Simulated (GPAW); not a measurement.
Records of electronic-structure calculations.

### AlN: optical spectrum from first principles

It takes space group F-43m (No. 216, cubic). Conventional cell: a = 4.368 Å, b = 4.368 Å, c = 4.368 Å, α = 90.00°, β = 90.00°, γ = 90.00°. Al has 4 N at 1.89 Å nearest. Nearest to N lie 4 Al at 1.89 Å. Farther neighbours and most contacts between anions are not listed.

```
method                                                                                           : DFT, PBE, plane-wave PAW (GPAW data sets), scalar-relativistic, RPA, optical limit (and 2 further levels or steps)
program                                                                                          : GPAW 26.7.0
settings of one run                                                                              : response mesh 14×14×14, line width 0.12 eV, local field cutoff 50 eV, cutoff 550 eV, RPA kernel
cost                                                                                             : 3 runs, 41 s in all on 1 thread of Arm Neoverse V1, shared host (the runs of this entry)
notes                                                                                            : Excitons and phonon-assisted transitions are missing; PBE gaps are as a rule too small, which pulls the onset down and ε∞ up. Distinct maxima of Im ε, read by a parabola through the highest points, lie at 6.66 eV (5.7), 7.29 eV (7.8), 8.03 eV (7.5) and 11.03 eV (4.8).
electronic dielectric constant ε∞, mean over x, y and z (by symmetry where fewer were run) (RPA) : 4.40
main peak of Im epsilon, first axis                                                              : 7.29 eV
```

At this level (PBE, RPA) AlN has ε∞ = 4.40 and n = 2.11 at 1550 nm, and Im ε peaks at 7.3 eV. On the mesh the gap is 3.29 eV and the least direct gap 4.15 eV, so on this mesh the band edges lie at different points.

[Machine, clock and banner lines and Python warnings are left out of the logs.]

[Logs are printed without paths, hosts, clocks, repeated set-up lines and the standing remarks that a program may print on its own settings, such as how far it seeks lower states.]

[Hosts, paths, dates, database ids (printed as entryN), source tags and the programs' standing remarks are cut or masked in the printed files.]
